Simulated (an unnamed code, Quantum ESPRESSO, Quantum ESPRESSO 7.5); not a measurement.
# Work function of Au(111), 5 layers

How much energy does it take to lift an electron out of Au(111), 5 layers, and how far do the settings matter?

Main program and level: Quantum ESPRESSO 7.5; plane-wave DFT, PBE, GBRV ultrasoft pseudopotentials (cross-check by the unnamed code with PAW datasets).

The experiments to compare with:

For Au (clean (111) face, which reconstructs), “Properties of real metallic surfaces: Effects of density functional semilocality and van der Waals nonlocality” (2017, arxiv:1702.08515) quotes earlier work: work function (clean (111) face, which reconstructs) 5.33 eV.

## 1. The starting structure

The cell holds 5 atoms: 5 Au. Its edges and angles: a = 2.885 Å, b = 2.885 Å, c = 25.422 Å, α = 90.0°, β = 90.0°, γ = 60.0°. It derives from Au. Vacuum lies along c.

## 2. Relaxing the ions

The free layers are relaxed; atoms flagged 0 0 0 stay at their bulk places.

File relax.in:

```
&control
  prefix = 'relax'
  outdir = './out'
  pseudo_dir = './pseudo'
  nstep = 40
  forc_conv_thr = 0.001
  calculation = 'relax'
/
&system
  ibrav = 0
  nat = 5
  ntyp = 1
  ecutwfc = 40
  ecutrho = 200
  occupations = 'smearing'
  smearing = 'mv'
  degauss = 0.02
/
&electrons
  conv_thr = 1e-07
  mixing_beta = 0.4
  electron_maxstep = 120
  mixing_mode = 'local-TF'
/
&ions
/
ATOMIC_SPECIES
  Au  196.9666  au_pbe_v1.uspp.F.UPF
CELL_PARAMETERS angstrom
  2.88499566724111 0.00000000000000 0.00000000000000
  1.44249783362056 2.49847953763884 0.00000000000000
  0.00000000000000 0.00000000000000 25.42235639317470
ATOMIC_POSITIONS crystal
  Au  0.666666666700 0.666666666700 0.314683653878
  Au  0.000000000000 0.000000000000 0.407341826939
  Au  0.333333333300 0.333333333300 0.500000000000 0 0 0
  Au  0.666666666700 0.666666666700 0.592658173061
  Au  0.000000000000 0.000000000000 0.685316346122
K_POINTS automatic
  12 12 1 0 0 0
```

On the command line:

```sh
$ OMP_NUM_THREADS=1 mpirun -n 4 pw.x -nk 4 -in relax.in > relax.out
```

Output:

```text
Program PWSCF v.7.5 starts
[citation notice left out]

     Parallel version (MPI & OpenMP), running on       4 processor cores
     Number of MPI processes:                 4
     Threads/MPI process:                     1

     MPI processes distributed on     1 nodes
[...]
Current dimensions of program PWSCF are:
     Max number of different atomic species (ntypx) = 10
     Max number of k-points (npk) =  40000
     Max angular momentum in pseudopotentials (lmaxx) =  4
     Message from routine setup:
     using ibrav=0 with symmetry is DISCOURAGED, use correct ibrav instead

     K-points division:     npool     =       4
     Subspace diagonalization in iterative solution of the eigenvalue problem:
     a serial algorithm will be used

     G-vector sticks info
     --------------------
     sticks:   dense  smooth     PW     G-vecs:    dense   smooth      PW
     Sum         421     313    109                59221    41965    7887

     Using Slab Decomposition

     bravais-lattice index     =            0
     lattice parameter (alat)  =       5.4519  a.u.
     unit-cell volume          =    1236.6117 (a.u.)^3
     number of atoms/cell      =            5
     number of atomic types    =            1
     number of electrons       =        55.00
     number of Kohn-Sham states=           34
     kinetic-energy cutoff     =      40.0000  Ry
     charge density cutoff     =     200.0000  Ry
     scf convergence threshold =      1.0E-07
     mixing beta               =       0.4000
     number of iterations used =            8  local-TF  mixing
     energy convergence thresh.=      1.0E-04
     force convergence thresh. =      1.0E-03
     Exchange-correlation= SLA  PW   PBE  PBE
                           (   1   4   3   4   0   0   0)
     nstep                     =           40

     celldm(1)=   5.451852  celldm(2)=   0.000000  celldm(3)=   0.000000
     celldm(4)=   0.000000  celldm(5)=   0.000000  celldm(6)=   0.000000

     crystal axes: (cart. coord. in units of alat)
               a(1) = (   1.000000   0.000000   0.000000 )
               a(2) = (   0.500000   0.866025   0.000000 )
               a(3) = (   0.000000   0.000000   8.811922 )

     reciprocal axes: (cart. coord. in units 2 pi/alat)
               b(1) = (  1.000000 -0.577350  0.000000 )
               b(2) = (  0.000000  1.154701  0.000000 )
               b(3) = (  0.000000  0.000000  0.113483 )

     PseudoPot. # 1 for Au read from file:
     ./pseudo/au_pbe_v1.uspp.F.UPF
     Pseudo is Ultrasoft + core correction, Zval = 11.0
     Generated by new atomic code, or converted to UPF format
     Using radial grid of  985 points,  7 beta functions with:
                l(1) =   0
                l(2) =   0
                l(3) =   1
                l(4) =   1
                l(5) =   2
                l(6) =   2
                l(7) =   3
     Q(r) pseudized with  6 coefficients,  rinner =    1.900   1.900   1.900
                                                       1.900   1.900   1.900
                                                       1.900

     atomic species   valence    mass     pseudopotential
     Au               11.00   196.96660     Au( 1.00)

     12 Sym. Ops., with inversion, found ( 6 have fractional translation)

   Cartesian axes

     site n.     atom                  positions (alat units)
         1        Au     tau(   1) = (   1.0000000   0.5773503   2.7729678  )
         2        Au     tau(   2) = (   0.0000000   0.0000000   3.5894644  )
         3        Au     tau(   3) = (   0.5000000   0.2886751   4.4059609  )
         4        Au     tau(   4) = (   1.0000000   0.5773503   5.2224575  )
         5        Au     tau(   5) = (   0.0000000   0.0000000   6.0389541  )

     number of k points=    19  Marzari-Vanderbilt smearing, width (Ry)=  0.0200
                       cart. coord. in units 2pi/alat
        k(    1) = (   0.0000000   0.0000000   0.0000000), wk =   0.0138889
        k(    2) = (   0.0000000   0.0962250   0.0000000), wk =   0.0833333
        k(    3) = (   0.0000000   0.1924501   0.0000000), wk =   0.0833333
        k(    4) = (   0.0000000   0.2886751   0.0000000), wk =   0.0833333
        k(    5) = (   0.0000000   0.3849002   0.0000000), wk =   0.0833333
        k(    6) = (   0.0000000   0.4811252   0.0000000), wk =   0.0833333
        k(    7) = (   0.0000000  -0.5773503   0.0000000), wk =   0.0416667
        k(    8) = (   0.0833333   0.1443376   0.0000000), wk =   0.0833333
        k(    9) = (   0.0833333   0.2405626   0.0000000), wk =   0.1666667
        k(   10) = (   0.0833333   0.3367877   0.0000000), wk =   0.1666667
[...]
k(   19) = (   0.3333333  -0.5773503   0.0000000), wk =   0.0277778

     Dense  grid:    59221 G-vectors     FFT dimensions: (  27,  27, 225)

     Smooth grid:    41965 G-vectors     FFT dimensions: (  24,  24, 200)

     Estimated max dynamical RAM per process >     147.34 MB

     Estimated total dynamical RAM >     545.99 MB

     Check: negative core charge=   -0.000007

     Initial potential from superposition of free atoms

     starting charge      54.9994, renormalised to      55.0000

     negative rho (up, down):  5.587E-05 0.000E+00
     Starting wfcs are   45 randomized atomic wfcs

     total cpu time spent up to now is        3.9 secs

     per-process dynamical memory:    59.0 Mb

     Self-consistent Calculation

     iteration #  1     ecut=    40.00 Ry     beta= 0.40
     Davidson diagonalization with overlap
     ethr =  1.00E-02,  avg # of iterations =  4.7

     Threshold (ethr) on eigenvalues was too large:
     Diagonalizing with lowered threshold

     Davidson diagonalization with overlap
     ethr =  5.79E-04,  avg # of iterations =  1.8

     negative rho (up, down):  2.182E-03 0.000E+00

     total cpu time spent up to now is       10.8 secs

     total energy              =    -574.90453591 Ry
     estimated scf accuracy    <       0.34625262 Ry

     iteration #  2     ecut=    40.00 Ry     beta= 0.40
[...]
negative rho (up, down):  6.576E-03 0.000E+00

[...]
total energy              =    -574.86397628 Ry
     estimated scf accuracy    <       0.11820843 Ry

     iteration #  3     ecut=    40.00 Ry     beta= 0.40
[...]
negative rho (up, down):  6.304E-03 0.000E+00

[...]
total energy              =    -574.88830333 Ry
     estimated scf accuracy    <       0.00270424 Ry

     iteration #  4     ecut=    40.00 Ry     beta= 0.40
[...]
the Fermi energy is     4.4193 ev

!    total energy              =    -574.88920117 Ry
     estimated scf accuracy    <       0.00000001 Ry
     smearing contrib. (-TS)   =      -0.00040245 Ry
     internal energy E=F+TS    =    -574.88879872 Ry

     The total energy is F=E-TS. E is the sum of the following terms:
     one-electron contribution =   -3417.88426901 Ry
     hartree contribution      =    1755.72042153 Ry
     xc contribution           =    -311.22063579 Ry
     ewald contribution        =    1398.49568455 Ry

     convergence has been achieved in   6 iterations

     negative rho (up, down):  8.397E-05 0.000E+00

     Forces acting on atoms (cartesian axes, Ry/au):

     atom    1 type  1   force =     0.00000000    0.00000000   -0.01658532
     atom    2 type  1   force =     0.00000000   -0.00000000    0.00272591
     atom    3 type  1   force =     0.00000000    0.00000000    0.00000000
     atom    4 type  1   force =     0.00000000    0.00000000   -0.00272591
     atom    5 type  1   force =     0.00000000    0.00000000    0.01658532

     Total force =     0.023770     Total SCF correction =     0.000323
     Energy error            =      7.0E-04 Ry
     Gradient error          =      1.7E-02 Ry/Bohr

     number of scf cycles    =   2
     number of bfgs steps    =   1

     energy             old  =    -574.8885043110 Ry
     energy             new  =    -574.8892011746 Ry

     CASE: energy            _new < energy            _old

     WARNING: bfgs curvature condition failed, Theta= 0.927
     new trust radius        =       0.0203018151 bohr
     new conv_thr            =       0.0000000070 Ry

ATOMIC_POSITIONS (crystal)
Au               0.6666666667        0.6666666667        0.3138768893
Au              -0.0000000000       -0.0000000000        0.4075383715
Au               0.3333333333        0.3333333333        0.5000000000    0   0   0
Au               0.6666666667        0.6666666667        0.5924616285
Au              -0.0000000000        0.0000000000        0.6861231107

[...]
NEW-OLD atomic charge density approx. for the potential

     Check: negative core charge=   -0.000006

     negative rho (up, down):  8.140E-05 0.000E+00

     total cpu time spent up to now is       94.9 secs

     per-process dynamical memory:    67.7 Mb

     Self-consistent Calculation

     iteration #  1     ecut=    40.00 Ry     beta= 0.40
     Davidson diagonalization with overlap
     ethr =  1.00E-06,  avg # of iterations =  7.4

     Threshold (ethr) on eigenvalues was too large:
     Diagonalizing with lowered threshold

     Davidson diagonalization with overlap
     ethr =  4.61E-08,  avg # of iterations =  3.7

     negative rho (up, down):  7.970E-05 0.000E+00

     total cpu time spent up to now is      105.3 secs

     total energy              =    -574.88984611 Ry
     estimated scf accuracy    <       0.00003196 Ry

[...]
iteration #  8     ecut=    40.00 Ry     beta= 0.40
[...]
negative rho (up, down):  8.102E-05 0.000E+00

[...]
End of self-consistent calculation

[...]
the Fermi energy is     4.4104 ev

!    total energy              =    -574.88984446 Ry
     estimated scf accuracy    <          3.9E-09 Ry
     smearing contrib. (-TS)   =      -0.00037605 Ry
     internal energy E=F+TS    =    -574.88946840 Ry

     The total energy is F=E-TS. E is the sum of the following terms:
     one-electron contribution =   -3408.63534665 Ry
     hartree contribution      =    1751.09743601 Ry
     xc contribution           =    -311.21348216 Ry
     ewald contribution        =    1393.86192439 Ry

     convergence has been achieved in   8 iterations

     negative rho (up, down):  8.102E-05 0.000E+00

     Forces acting on atoms (cartesian axes, Ry/au):

     atom    1 type  1   force =     0.00000000    0.00000000   -0.01460481
     atom    2 type  1   force =     0.00000000   -0.00000000    0.00021913
     atom    3 type  1   force =     0.00000000   -0.00000000    0.00000000
     atom    4 type  1   force =     0.00000000    0.00000000   -0.00021913
     atom    5 type  1   force =     0.00000000    0.00000000    0.01460481

     Total force =     0.020657     Total SCF correction =     0.000299
     Energy error            =      6.4E-04 Ry
     Gradient error          =      1.5E-02 Ry/Bohr

     number of scf cycles    =   3
     number of bfgs steps    =   2

     energy             old  =    -574.8892011746 Ry
     energy             new  =    -574.8898444580 Ry

     CASE: energy            _new < energy            _old

     new trust radius        =       0.0304527227 bohr
     new conv_thr            =       0.0000000064 Ry

ATOMIC_POSITIONS (crystal)
Au               0.6666666667        0.6666666667        0.3132430029
Au              -0.0000000000       -0.0000000000        0.4075918859
Au               0.3333333333        0.3333333333        0.5000000000    0   0   0
Au               0.6666666667        0.6666666667        0.5924081141
Au              -0.0000000000        0.0000000000        0.6867569971

[...]
NEW-OLD atomic charge density approx. for the potential

     Check: negative core charge=   -0.000006

     negative rho (up, down):  7.688E-05 0.000E+00

     total cpu time spent up to now is      130.6 secs

     per-process dynamical memory:    67.7 Mb

[...]
!    total energy              =    -574.89064429 Ry
[...]
Total force =     0.017385     Total SCF correction =     0.000166
[...]
number of bfgs steps    =   3
[...]
energy             new  =    -574.8906442946 Ry
[...]
new trust radius        =       0.0456790840 bohr
[...]
!    total energy              =    -574.89159225 Ry
[...]
Total force =     0.015153     Total SCF correction =     0.000181
[...]
number of bfgs steps    =   4
[...]
energy             new  =    -574.8915922489 Ry
[...]
new trust radius        =       0.0685186260 bohr
[...]
!    total energy              =    -574.89264164 Ry
[...]
Total force =     0.015497     Total SCF correction =     0.000160
[...]
number of bfgs steps    =   5
[...]
energy             new  =    -574.8926416373 Ry
[...]
new trust radius        =       0.1027779390 bohr
[...]
!    total energy              =    -574.89363915 Ry
[...]
Total force =     0.018090     Total SCF correction =     0.000775
[...]
number of bfgs steps    =   6
[...]
energy             new  =    -574.8936391520 Ry
[...]
new trust radius        =       0.0760476717 bohr
[...]
!    total energy              =    -574.89421550 Ry
[...]
Total force =     0.018584     Total SCF correction =     0.000217
[...]
number of bfgs steps    =   7
[...]
energy             new  =    -574.8942154993 Ry
[...]
new trust radius        =       0.0836524388 bohr
[...]
Self-consistent Calculation

     iteration #  1     ecut=    40.00 Ry     beta= 0.40
     Davidson diagonalization with overlap
     ethr =  1.00E-06,  avg # of iterations = 11.4

     negative rho (up, down):  5.349E-05 0.000E+00

     total cpu time spent up to now is      395.4 secs

     total energy              =    -574.89484805 Ry
     estimated scf accuracy    <       0.00054387 Ry

[...]
iteration #  9     ecut=    40.00 Ry     beta= 0.40
[...]
negative rho (up, down):  8.628E-05 0.000E+00
[key lines of the parts left out:]
total energy              =    -574.89481023 Ry
the Fermi energy is     4.3180 ev
convergence has been achieved in  16 iterations
```

Run time: 10 min. Hardware: 4 MPI ranks of Intel Xeon Platinum 8259CL at 2.50GHz (Skylake/Cascade Lake), shared host; peak memory 0.77 GiB; 42 min of CPU time.

The steps of the relaxation:

```csv
step,energy less that of the first step (eV),largest force (eV/Å)
1,0.0000,0.4745
2,-0.0095,0.4264
3,-0.0182,0.3755
4,-0.0291,0.3076
5,-0.0420,0.2244
6,-0.0563,0.2514
7,-0.0699,0.3288
8,-0.0777,0.3350
9,-0.0858,0.3006
10,-0.0937,0.2087
11,-0.0993,0.1139
12,-0.1019,0.0083
13,-0.1020,0.0036
```

The atoms that moved most (Å):

```csv
atom,dx,dy,dz,length
Au1,0.000,0.000,-0.264,0.264
Au5,0.000,0.000,0.264,0.264
Au4,0.000,0.000,0.107,0.107
Au2,0.000,0.000,-0.107,0.107
```

The relaxation lowers the energy by 20 meV an atom. On the free atoms the largest force ends at 0.004 eV/Å.

Read from the output:

| Property | Result |
| --- | --- |
| free energy | -7821.8586 eV |
| Fermi energy | 4.328 eV |

The program's own clock; routines nest. Time by routine:

```csv
routine,wall time (s),calls
PWSCF,628.3,1
electrons,610.8,13
c_bands,407,152
cegterg,303.4,760
h_psi,233.8,3116
fftw,194.8,173218
vloc_psi,194.3,3116
sum_band,87.79,152
mix_rho,66.26,152
newd,36.92,161
ffts,31.85,16858
calbec,29.16,4136
h_psi:calbec,20.45,3116
s_psi,17.82,3116
```

(Continued in part 2 of 6.)

[Logs are printed without paths, hosts, clocks, repeated set-up lines and the standing remarks that a program may print on its own settings, such as how far it seeks lower states.]

[Hosts, paths, dates, database ids (printed as entryN), source tags and the programs' standing remarks are cut or masked in the printed files.]

[Maps of the electrostatic potential energy from the unnamed code leave out the sawtooth potential of an applied field or a dipole correction, so their vacuum need not be flat; planar profiles and work functions include it.]
